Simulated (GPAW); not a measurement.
Consider Cu2GeS3 (Cc).

```xyz
12
Lattice="3.2089 -5.6015 0.0000 3.2089 5.6015 0.0000 -2.1043 0.0000 6.0862" Properties=species:S:1:pos:R:3 pbc="T T T"
Ge    3.2847   -0.9795    2.3079
Ge    2.2326    0.9795    5.3510
Cu    3.2267    2.7789    2.1925
Cu   -0.0158    0.9522    2.1912
Cu    2.1745   -2.7789    5.2356
Cu   -1.0680   -0.9522    5.2343
S     2.1427    0.9216    3.0038
S     1.0906   -0.9216    6.0470
S     1.1381   -4.6556    5.9936
S     2.1903    4.6556    2.9504
S     1.1149    2.7686    6.0084
S     2.1671   -2.7686    2.9653
```

Absorber: atom 9, with 1 Ge at 2.21 Å, 2 Cu at 2.27 Å and 1 Cu at 2.28 Å (distorted tetrahedral, site symmetry 1). Method: GPAW, LDA, excited-electron core hole (neutral cell), 12-atom cell with 6.4 Å between holes, 4×4×4 k points, dipole transitions, Gaussian full width 0.9 eV up to 4 eV, rising linearly to 3.5 eV at 25 eV.

Predict the near-edge structure at the S K edge.

Main maxima up to 24 eV above the zero (height): 0.2 eV (1.08), 4.4 eV (1.92) and 15.6 eV (1.05). A K edge sees empty p states on the absorber. The total-energy difference is 2474.48 eV. One term is added: -16.82 eV, since the hole is spin-paired here and a spin-polarised one costs that much less in the free atom (computed apart). The photon energy is then 2457.66 eV. The functional leaves an error in such absolute values: in the free atom LDA prices this hole 9.1 eV below PBE (computed apart), and PBE is itself good to a few eV.

The S K spectrum (energy from the lowest empty level; intensity scaled to a mean of 1 over the first 20 eV; polarised curves are means over the symmetry-equivalent atoms):

```tsv
E (eV)	isotropic	ε ∥ x	ε ∥ y	ε ∥ z
-2.0	0.00	0.00	0.00	0.00
-1.4	0.00	0.00	0.00	0.00
-0.8	0.06	0.14	0.01	0.02
-0.2	0.69	1.74	0.11	0.23
0.4	0.98	2.43	0.17	0.34
1.0	0.41	0.84	0.17	0.21
1.6	0.65	0.81	0.57	0.55
2.2	0.95	1.03	0.90	0.93
2.8	1.00	1.21	0.95	0.85
3.4	1.21	1.48	1.05	1.09
4.0	1.73	1.76	1.57	1.88
4.6	1.87	1.64	2.02	1.95
5.2	1.53	1.26	1.83	1.49
5.8	1.37	1.09	1.56	1.45
6.4	1.39	1.12	1.55	1.52
7.0	1.25	1.06	1.39	1.30
7.6	1.06	0.87	1.15	1.16
8.2	1.02	0.84	1.13	1.09
8.8	1.04	0.95	1.12	1.04
9.4	0.98	0.98	0.99	0.96
10.0	0.80	0.85	0.77	0.78
10.6	0.64	0.68	0.59	0.64
11.2	0.59	0.64	0.55	0.58
11.8	0.64	0.71	0.60	0.63
12.4	0.76	0.81	0.72	0.74
13.0	0.88	0.90	0.87	0.86
13.6	0.96	0.94	0.99	0.94
14.2	1.00	0.95	1.04	1.00
14.8	1.03	0.96	1.06	1.06
15.4	1.05	0.97	1.09	1.09
16.0	1.04	0.95	1.09	1.09
16.6	1.01	0.91	1.06	1.05
17.2	0.95	0.86	1.00	0.98
17.8	0.89	0.82	0.94	0.91
18.4	0.83	0.79	0.87	0.84
19.0	0.79	0.78	0.81	0.78
19.6	0.75	0.76	0.75	0.73
20.2	0.72	0.75	0.71	0.69
20.8	0.70	0.75	0.68	0.67
21.4	0.69	0.76	0.65	0.66
22.0	0.69	0.79	0.63	0.66
22.6	0.70	0.82	0.63	0.66
23.2	0.71	0.85	0.63	0.66
23.8	0.72	0.85	0.63	0.67
24.4	0.72	0.85	0.63	0.67
25.0	0.72	0.83	0.64	0.68
25.6	0.73	0.82	0.67	0.70
26.2	0.76	0.82	0.71	0.74
26.8	0.80	0.83	0.77	0.80
27.4	0.86	0.85	0.86	0.88
28.0	0.93	0.87	0.95	0.97
28.6	0.99	0.89	1.05	1.04
29.2	1.04	0.90	1.12	1.10
29.8	1.06	0.89	1.17	1.12
```

The unit cell's mesh shows no gap over 0.35 eV. That is right for a metallic compound; for a small-gap or correlated insulator it would be the fault of the functional or of the assumed magnetic order, and the hole would be screened too well. The crystal has 3 inequivalent S sites and not all are shown here, while a measurement adds them all. The holes are only 6.4 Å apart, so the shape is probably not converged with cell size; no larger cell was run here. The mesh is coarse (0.29 Å⁻¹ between points), so small maxima may be mesh ripples. Lifetime broadening is put in by hand, and intensities beyond about 20 eV depend on it and on the partial waves; weight that the partial waves miss at high energy is lost. The structure is a computed Materials Project entry and may be a hypothetical form.

Run times and hardware (GPAW, LDA, Cu2GeS3, 12 atoms, k-mesh 3×3×3, cutoff 430 eV), all on 4 MPI ranks of Arm Neoverse V2, shared host:

| run | spectrum's k-mesh | empty bands | core hole | wall time |
| --- | --- | --- | --- | --- |
| SCF | – | – | – | 24 s |
| core-level spectrum | 4×4×4 | 133 | XCH | 2.9 min |

[Banner, clock and machine lines of the logs are left out without a mark of their own.]

[Logs are printed without paths, hosts, clocks, repeated set-up lines and the standing remarks that a program may print on its own settings, such as how far it seeks lower states.]

[Hosts, paths, dates, database ids (printed as entryN), source tags and the programs' standing remarks are cut or masked in the printed files.]

[Lists of maxima count a maximum above −3 eV only where it reaches 4 % of the highest in the window and stands out from its surroundings by 2 % of it (1.5 % where it reaches 55 %); shoulders and weaker maxima are passed over, and of the rest the first, up to two pre-edge ones and the few strongest are named.]
